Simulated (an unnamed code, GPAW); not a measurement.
# Optical response of a layer of SnSeS (model structure), part 2 of 2

A sheet has no bulk dielectric constant, so the results for SnSeS (model structure) are given per area. The cell was made here by substitution or stacking, whether or not such a phase is known. The cell is first relaxed with the unnamed code.

GPAW 26.7.0; DFT, RPBE, plane-wave PAW (GPAW data sets), scalar-relativistic, RPA, optical limit.

So far: The structure; Relaxation.

## 3. Ground state

First the ground state: is it a metal or has it a gap?

This step: DFT, RPBE, plane-wave PAW (GPAW data sets), scalar-relativistic, ground state (GPAW 26.7.0).

The cell differs from the one that the last finished run ended in (c 29.354 → 18.920 Å).

Input file gs.py:

```python
from ase import Atoms
from ase.dft.bandgap import bandgap
from gpaw import GPAW, PW, FermiDirac

atoms = Atoms(['Sn', 'Se', 'S'],
              cell=[[3.824521611697, 0.000000003295, 0.000000000000],
                    [-1.912260808703, 3.312132871405, 0.000000000000],
                    [0.000000000000, 0.000000000000, 18.920309110000]],
              scaled_positions=[[1.000000000000, 0.000000000000, 0.495827879800],
                                [0.666666666667, 0.333333333333, 0.581338697500],
                                [0.333333333333, 0.666666666667, 0.418661302500]],
              pbc=[True, True, False])
atoms.calc = GPAW(mode=PW(500), xc='RPBE', kpts={'size': (7, 7, 1), 'gamma': True},
                  occupations=FermiDirac(0.05), maxiter=150, txt='gs.txt')
print('energy (eV)', atoms.get_potential_energy())
print('Fermi level (eV)', atoms.calc.get_fermi_level())
print('valence electrons', atoms.calc.get_number_of_electrons())
print('gap (eV)', bandgap(atoms.calc, output=None)[0])
print('direct gap (eV)', bandgap(atoms.calc, direct=True, output=None)[0])
atoms.calc.write('gs.gpw')
```

Run with:

```sh
> OMP_NUM_THREADS=1 python gs.py
```

Numbers of over 12 decimals in the logs are rounded to 6 here.

The program printed:

```text
__  _  _
 | _ |_)|_||  |
 |__||  | ||/\| - 26.7.0

Versions:
  Python: 3.12.14
  ASE:    3.29.0
  Numpy:  2.5.5
  Scipy:  1.18.1
  Libxc:  7.0.0

Input parameters:
  mode=PW(ecut=500.0),
  kpts=MonkhorstPack(size=(7, 7, 1), gamma=True),
  maxiter=150,
  occupations=Occupations(name='fermi-dirac', width=0.05, fixmagmom=False),
  xc=XC(name='RPBE')

Diagonalizing LCAO Hamiltonian
Converting LCAO to pw mode

             Se

                Sn
         S

Atoms  # Å, Bohr magnetons
|   | symbol |         x |        y |         z |    initial magnetic moments |
| 0 |     Sn |  3.824522 | 0.000000 |  9.381217 | ( 0.0000,  0.0000,  0.0000) |
| 1 |     Se |  1.912261 | 1.104044 | 10.999108 | ( 0.0000,  0.0000,  0.0000) |
| 2 |      S | -0.000000 | 2.208089 |  7.921201 | ( 0.0000,  0.0000,  0.0000) |

Unit cell  # Å
| periodic |         x |        y |         z |   lengths |     angles |
|      yes |  3.824522 | 0.000000 |  0.000000 |  3.824522 |  90.000000 |
|      yes | -1.912261 | 3.312133 |  0.000000 |  3.824522 |  90.000000 |
|       no |  0.000000 | 0.000000 | 18.920309 | 18.920309 | 120.000000 |

Number of symmetries: 6
Symmetry operations  # r_c * U_cc + t_c -> r_c
|   | kind |            matrix            |
| 0 |  σ   |  1, 1, 0,  0,-1, 0,  0, 0, 1 |
| 1 |  E   |  1, 0, 0,  0, 1, 0,  0, 0, 1 |
| 2 |  C3  |  0, 1, 0, -1,-1, 0,  0, 0, 1 |
| 3 |  σ   |  0,-1, 0, -1, 0, 0,  0, 0, 1 |
| 4 |  σ   | -1, 0, 0,  1, 1, 0,  0, 0, 1 |
| 5 |  C3  | -1,-1, 0,  1, 0, 0,  0, 0, 1 |

BZ-sampling:
  Number of BZ points: 49
  Number of IBZ points: 8

  Monkhorst-Pack size: [7, 7, 1]
  Monkhorst-Pack shift: [0, 0, 0]

K-points  # in reciprocal-cell coordinates
|   |                                coordinates |     weight |
| 0 | (  0.00000000,   0.00000000,   0.00000000) | 0.02040816 |
| 1 | (  0.14285714,   0.00000000,   0.00000000) | 0.12244898 |
| 2 | (  0.28571429,  -0.14285714,   0.00000000) | 0.12244898 |
| 3 | (  0.28571429,   0.00000000,   0.00000000) | 0.12244898 |
| 4 | (  0.42857143,  -0.14285714,   0.00000000) | 0.24489796 |
| 5 | (  0.42857143,   0.00000000,   0.00000000) | 0.12244898 |
| 6 | (  0.42857143,   0.28571429,   0.00000000) | 0.12244898 |
| 7 | (  0.42857143,   0.42857143,   0.00000000) | 0.12244898 |

Plane wave coefficients: 6115
Cutoff: 500.0 eV

Spin-components: 1 (collinear spins)
Bands:           17
Projectors:      16
Spin-degeneracy: 2
Datatype:        complex128

Parallelization:
  kpt:    1
  domain: 1
  band:   1

Density:
  Valence electrons: 26.0
  Components: 1
  Grid points: [20 20 98]
  Charge: 0.0  # |e|

Potential:
  Grid points: [20 20 98]

species:
  Sn:
    name:    Tin
    id:
    Z:       50.0
    valence: 14
    core:    36
    charge:  0.0  # [|e|]
    compensation charges:
      type: gauss
      rc: 0.38  # [Å]
      lmax: 2
    cutoffs:
      filter: 2.23  # [Å]
      core: 2.35  # [Å]
    projectors
    | kind |    occ | energy [eV] | rcut [Å] |
    |   5s |  2.000 |     -10.465 |    1.201 |
    |   5p |  2.000 |      -3.644 |    1.270 |
    |   4d | 10.000 |     -25.852 |    1.185 |
    |    s |        |      16.747 |    1.201 |
    |    p |        |      23.567 |    1.270 |
    |    d |        |       1.359 |    1.185 |

    Using partial waves for Sn as LCAO basis

  Se:
    name:    Selenium
    id:
    Z:       34.0
    valence: 6
    core:    28
    charge:  0.0  # [|e|]
    compensation charges:
      type: gauss
      rc: 0.27  # [Å]
      lmax: 2
    cutoffs:
      filter: 1.77  # [Å]
      core: 2.67  # [Å]
    projectors
    | kind |    occ | energy [eV] | rcut [Å] |
    |   4s |  2.000 |     -17.221 |    0.847 |
    |   4p |  4.000 |      -6.481 |    1.005 |
    |    s |        |       9.991 |    0.847 |
    |    p |        |      20.730 |    1.005 |
    |    d |        |       0.000 |    0.847 |

    Using partial waves for Se as LCAO basis

  S:
    name:    Sulfur
    id:
    Z:       16.0
    valence: 6
    core:    10
    charge:  0.0  # [|e|]
    compensation charges:
      type: gauss
      rc: 0.24  # [Å]
      lmax: 2
    cutoffs:
      filter: 1.77  # [Å]
      core: 1.66  # [Å]
    projectors
    | kind |    occ | energy [eV] | rcut [Å] |
    |   3s |  2.000 |     -17.247 |    0.974 |
    |   3p |  4.000 |      -6.991 |    0.979 |
    |    s |        |       9.964 |    0.974 |
    |    p |        |      20.220 |    0.979 |
    |    d |        |       0.000 |    0.900 |

    Using partial waves for S as LCAO basis

Reference energy: -244990.902330  # eV

eigensolver:
  PPCG
  Converge bands: occupied
  niter=2

density mixing:
  MSR1-Mixer
  Pratt-step length: 0.05
  Maximum mixing coefficient: 0.75
  Old densities: 10
  SVD Regularization: 0.005
  Good broyden scale: 1.0
  Trust region scale: 1.0
  Backstep threshold: 4.0
  History deletion threshold: 6.0
  Fourier metric: weight=20.0, sigma=0.015

occupation numbers:
  Fermi-Dirac:
    width: 0.0500  # eV

poisson solver:
  ecut: 4000.0  # eV

xc functional:
  name: RPBE with 2 nearest neighbor stencil

convergence criteria:
- Maximum [total energy] change in last 3 cyles: 0.0005 eV / valence electron
- Maximum integral of absolute [dens]ity change: 0.0001 electrons / valence electron
- Maximum integral of absolute [eigenst]ate change: 4e-08 eV^2 / valence electron
maximum number of iterations: 150

SCF iterations
|iter     |      energy | eigst |  dens |
|iter:   1||  -12.152633 | +0.12 |       |
|iter:   2||  -12.072499 | -1.62 | -1.16 |
|iter:   3||  -11.833338 | -1.62 | -1.20 |
|iter:   4||  -11.866295 | -1.69 | -1.59 |
|iter:   5||  -11.802427 | -2.13 | -1.69 |
|iter:   6||  -11.800940 | -3.64 | -2.09 |
|iter:   7||  -11.800896c| -4.05 | -2.62 |
|iter:   8||  -11.800921c| -5.23 | -3.28 |
|iter:   9||  -11.800927c| -6.01 | -3.78 |
|iter:  10||  -11.800927c| -6.79 | -4.39c|
|iter:  11||  -11.800927c| -7.62c| -4.99c|

Converged in 11 steps
Energy contributions relative to reference atoms: (reference = -244990.902330)

Energy contributions:
  Kinetic:          18.059935
  Coulomb:         -17.343690
  Zero:             -0.007294
  External:          0.000000
  Xc:              -12.509876
  Entropy:          -0.000003
  Spinorbit:         0.000000
  ----------------------------
  Free energy:     -11.800929
  Extrapolated:    -11.800927

dipole moment: (-5.854966, -11.269924, 0.033119)  # |e|*Ang

Fermi level: -2.279
Eigenvalues  # (at kpt = [0.000, 0.000, 0.000])
| band index |      eig [eV] | occ [0-2] |
|          0 |       -23.962 |     2.000 |
|        ... |               |           |
|          5 |       -16.075 |     2.000 |
|          6 |       -14.672 |     2.000 |
|          7 |        -8.056 |     2.000 |
|          8 |        -3.790 |     2.000 |
|          9 |        -3.716 |     2.000 |
|         10 |        -3.716 |     2.000 |
|         11 |        -2.848 |     2.000 |
|         12 |        -2.848 |     2.000 |
|         13 |        -1.200 |     0.000 |
|         14 |         0.482 |     0.000 |
|         15 |         1.955 |     0.000 |
|         16 |         1.955 |     0.000 |

Gap: 1.142 eV
Transition (v -> c):
  (s=0, k=0, n=12, [0.00, 0.00, 0.00]) -> (s=0, k=5, n=13, [0.43, 0.00, 0.00])
Direct/indirect transitions are different
Direct gap: 1.480 eV
Transition at: (s=0, k=5, n=12, [0.43, 0.00, 0.00])
vacuum-level: 3.397  # V

--- standard output ---
energy (eV) -11.800927
Fermi level (eV) -2.279254
valence electrons 26.0
gap (eV) 1.141848
direct gap (eV) 1.480480
```

Numbers from this step:

- energy: -11.80 eV
- Fermi energy: -2.279 eV
- gap on the k-mesh: 1.142 eV
- direct gap on the mesh: 1.480 eV
- electrons: 26

There is a gap, 1.14 eV on this mesh (points off the mesh can give less), so no carriers' term is needed.

## 4. Bands for the response

The response needs many more empty bands than the density does.

This step: DFT, RPBE, plane-wave PAW (GPAW data sets), scalar-relativistic, bands at fixed density (GPAW 26.7.0).

Input file nscf.py:

```python
from ase.dft.bandgap import bandgap
from gpaw import GPAW, FermiDirac

calc = GPAW('gs.gpw').fixed_density(kpts={'size': (24, 24, 1), 'gamma': True}, nbands=58, convergence={'bands': 52},
                                    occupations=FermiDirac(0.001), txt='nscf.txt')
print('gap (eV)', bandgap(calc, output=None)[0])
print('direct gap (eV)', bandgap(calc, direct=True, output=None)[0])
print('top band over the Fermi level (eV)', min(calc.get_eigenvalues(kpt=k)[51] for k in range(len(calc.get_ibz_k_points()))) - calc.get_fermi_level())
calc.write('full.gpw', mode='all')
```

Run with:

```sh
> OMP_NUM_THREADS=1 python nscf.py
```

The program printed:

```text
Diagonalizing LCAO Hamiltonian
Converting LCAO to pw mode
convergence criteria:
- Maximum integral of absolute [eigenst]ate change: 4e-08 eV^2 / valence electron
maximum number of iterations: 150

SCF iterations
|iter     |      energy | eigst |  dens |
|iter:   1||             | +3.60 |       |
|iter:   2||             | +2.18 |       |
|iter:   3||             | +1.28 |       |
|iter:   4||             | +0.16 |       |
|iter:   5||             | -0.81 |       |
|iter:   6||             | -1.65 |       |
|iter:   7||             | -2.42 |       |
|iter:   8||             | -3.20 |       |
|iter:   9||             | -3.91 |       |
|iter:  10||             | -4.62 |       |
|iter:  11||             | -5.30 |       |
|iter:  12||             | -5.96 |       |
|iter:  13||             | -6.52 |       |
|iter:  14||             | -6.93 |       |
|iter:  15||             | -7.33 |       |
|iter:  16||             | -7.67c|       |
SCF steps: 16
  __  _  _
 | _ |_)|_||  |
 |__||  | ||/\| - 26.7.0

Versions:
  Python: 3.12.14
  ASE:    3.29.0
  Numpy:  2.5.5
  Scipy:  1.18.1
  Libxc:  7.0.0

Input parameters:
  mode=PW(ecut=500.0),
  convergence={'bands': 52},
  gpts=array([20, 20, 98]),
  kpts=MonkhorstPack(size=(24, 24, 1), gamma=True),
  maxiter=150,
  nbands=58,
  occupations=Occupations(name='fermi-dirac', width=0.001, fixmagmom=False),
  parallel={},
  xc=XC(name='RPBE')

--- standard output ---
gap (eV) 1.049004
direct gap (eV) 1.409530
top band over the Fermi level (eV) 18.185652
```

Read-outs, printed or worked out from the files:

| Property | Result |
| --- | --- |
| gap on the k-mesh | 1.049 eV |
| direct gap on the mesh | 1.410 eV |

## 5. Dielectric function, RPA

Local fields let the induced charge screen the field inside the cell, which as a rule lowers ε, most along directions where the density is uneven.

This step: DFT, RPBE, plane-wave PAW (GPAW data sets), scalar-relativistic, RPA, optical limit (GPAW 26.7.0).

Input file df.py:

```python
from gpaw.response.df import DielectricFunction

df = DielectricFunction('full.gpw', frequencies={'type': 'nonlinear', 'domega0': 0.03, 'omega2': 8},
                        ecut=80,
                        eta=0.05,
                        nbands=52,
                        truncation='2D',
                        txt='df.txt')
for direction in ['x', 'z']:
    df.get_polarizability(xc='RPA', direction=direction, filename=f'df_{direction}.csv')
```

Run with:

```sh
> OMP_NUM_THREADS=1 python df.py
```

The program printed:

```text
Using integrator: PointIntegrator
NonLinearFrequencyDescriptor(from 0.000 to 41.402 eV, 440 points)
Nonperiodic BCs:  [False False  True]
Using integrator: PointIntegrator
NonLinearFrequencyDescriptor(from 0.000 to 41.402 eV, 440 points)
Nonperiodic BCs:  [False False  True]

Calculating chi0 body with:
    Ground state adapter containing:
    Number of spins: 1
    Number of kpoints: 576
    Number of irreducible kpoints: 61
    Number of completely occupied states: 13
    Number of partially occupied states: 13

    Linear response parametrization:
    q_c: [0.0, 0.0, 0.0]
    Number of frequency points: 440
    Planewave cutoff: 80.0
    Number of bands: 52
    Number of planewaves: 381
    Broadening (eta): 0.05

Integrating chi0 body.

Symmetries of q_c:
    Direct symmetries (Uq -> q): 6
    Indirect symmetries (TUq -> q): 6
In total 12 allowed symmetries.

61 groups of equivalent kpoints. 89.409722% reduction.

Integral kind: spectral function

Calculating chi0 optical extensions with:
    Ground state adapter containing:
    Number of spins: 1
    Number of kpoints: 576
    Number of irreducible kpoints: 61
    Number of completely occupied states: 13
    Number of partially occupied states: 13

    Linear response parametrization:
    Number of frequency points: 440
    Planewave cutoff: 80.0
    Number of bands: 52
    Number of planewaves: 381
    Broadening (eta): 0.05
Integrating chi0 head and wings.

Symmetries of q_c:
    Direct symmetries (Uq -> q): 6
    Indirect symmetries (TUq -> q): 6
In total 12 allowed symmetries.

61 groups of equivalent kpoints. 89.409722% reduction.

Integral kind: spectral function wings
```

Numbers from this step:

```
static polarisability along x : 3.717 Å
```

The absorbance of the free sheet, E ∥ x has structure finer than the step of the table below, so its rows give means over 0.5 eV, whole bins alone (the curve runs from 0 to 18.2 eV). Peaks (eV: height): 3.59: 15.1, 3.98: 13.2, 4.84: 20.7, 5.17: 15.2, 5.77: 12.9, 6.66: 19.9, 8.70: 9.97.

Sum at mesh points, not converged in k; values under the direct gap are tails of Lorentzian lines. The absorbance of the free sheet, E ∥ x by photon energy; means over each step:

| photon energy (eV) | absorbance of the free sheet, E ∥ x (%) |
| --- | --- |
| 0.5 | 0.00576 |
| 1.0 | 0.0343 |
| 1.5 | 0.614 |
| 2.0 | 1.80 |
| 2.5 | 2.97 |
| 3.0 | 3.60 |
| 3.5 | 11.2 |
| 4.0 | 10.9 |
| 4.5 | 12.7 |
| 5.0 | 15.5 |
| 5.5 | 11.4 |
| 6.0 | 12.0 |
| 6.5 | 15.1 |
| 7.0 | 11.1 |
| 7.5 | 6.36 |
| 8.0 | 4.37 |
| 8.5 | 7.00 |
| 9.0 | 9.00 |
| 9.5 | 6.76 |
| 10.0 | 5.96 |
| 10.5 | 4.62 |
| 11.0 | 4.55 |
| 11.5 | 4.50 |
| 12.0 | 4.23 |
| 12.5 | 3.99 |
| 13.0 | 3.46 |
| 13.5 | 3.24 |
| 14.0 | 3.54 |
| 14.5 | 3.46 |
| 15.0 | 3.31 |
| 15.5 | 3.17 |
| 16.0 | 2.63 |
| 16.5 | 2.22 |
| 17.0 | 1.93 |
| 17.5 | 1.94 |

The Im polarisability per area has structure finer than the step of the table below, so its rows give means over 0.5 eV, whole bins alone (the curve runs from 0 to 18.2 eV). Peaks (eV: height): E ∥ x 2.66: 2.86, 3.59: 7.87, 3.98: 6.06, 4.84: 8.64, 6.66: 5.97, 8.70: 2.00.

Sum at mesh points, not converged in k; values under the direct gap are tails of Lorentzian lines. The Im polarisability per area by photon energy; means over each step:

| photon energy (eV) | E ∥ x (Å) | E ∥ z (Å) |
| --- | --- | --- |
| 0.5 | 0.0165 | 9.9e-5 |
| 1.0 | 0.0512 | 2.1e-4 |
| 1.5 | 0.613 | 3.5e-4 |
| 2.0 | 1.44 | 5.8e-4 |
| 2.5 | 1.90 | 0.00238 |
| 3.0 | 1.97 | 0.0101 |
| 3.5 | 5.72 | 0.00867 |
| 4.0 | 4.83 | 0.00976 |
| 4.5 | 5.15 | 0.00564 |
| 5.0 | 5.92 | 0.0162 |
| 5.5 | 3.71 | 0.0321 |
| 6.0 | 3.60 | 0.0283 |
| 6.5 | 4.34 | 0.0318 |
| 7.0 | 2.87 | 0.0538 |
| 7.5 | 1.44 | 0.0834 |
| 8.0 | 0.899 | 0.112 |
| 8.5 | 1.39 | 0.144 |
| 9.0 | 1.73 | 0.163 |
| 9.5 | 1.20 | 0.189 |
| 10.0 | 1.00 | 0.113 |
| 10.5 | 0.727 | 0.126 |
| 11.0 | 0.682 | 0.128 |
| 11.5 | 0.644 | 0.129 |
| 12.0 | 0.579 | 0.171 |
| 12.5 | 0.523 | 0.193 |
| 13.0 | 0.435 | 0.204 |
| 13.5 | 0.389 | 0.315 |
| 14.0 | 0.412 | 0.419 |
| 14.5 | 0.388 | 0.352 |
| 15.0 | 0.359 | 0.364 |
| 15.5 | 0.333 | 0.464 |
| 16.0 | 0.265 | 0.549 |
| 16.5 | 0.216 | 0.732 |
| 17.0 | 0.182 | 0.955 |
| 17.5 | 0.178 | 1.11 |

## 6. Summary of results

```json
{"static polarisability along x": "3.72 Å"}
```

At this level (RPBE, RPA) the SnSeS sheet has a static in-plane polarisability of 3.72 Å and absorbs 1.8 % of green light at normal incidence. On the mesh the gap is 1.05 eV and the least direct gap 1.41 eV, so on this mesh the band edges lie at different points. Excitons and phonon-assisted transitions are missing; RPBE gaps are as a rule too small, which pulls the onset down and the polarisability up. Spin-orbit coupling is left out although heavy atoms are present. The curves end at 18 eV, about where the summed bands run out. GPAW gives the polarisability directly, with the Coulomb interaction cut off across the sheet. The sum runs over mesh points 0.08 Å⁻¹ apart with no interpolation, so peaks are partly noise of the mesh and static values carry its error.

[Machine, clock and banner lines and Python warnings are left out of the logs.]

[Logs are printed without paths, hosts, clocks, repeated set-up lines and the standing remarks that a program may print on its own settings, such as how far it seeks lower states.]

[Hosts, paths, dates, database ids (printed as entryN), source tags and the programs' standing remarks are cut or masked in the printed files.]
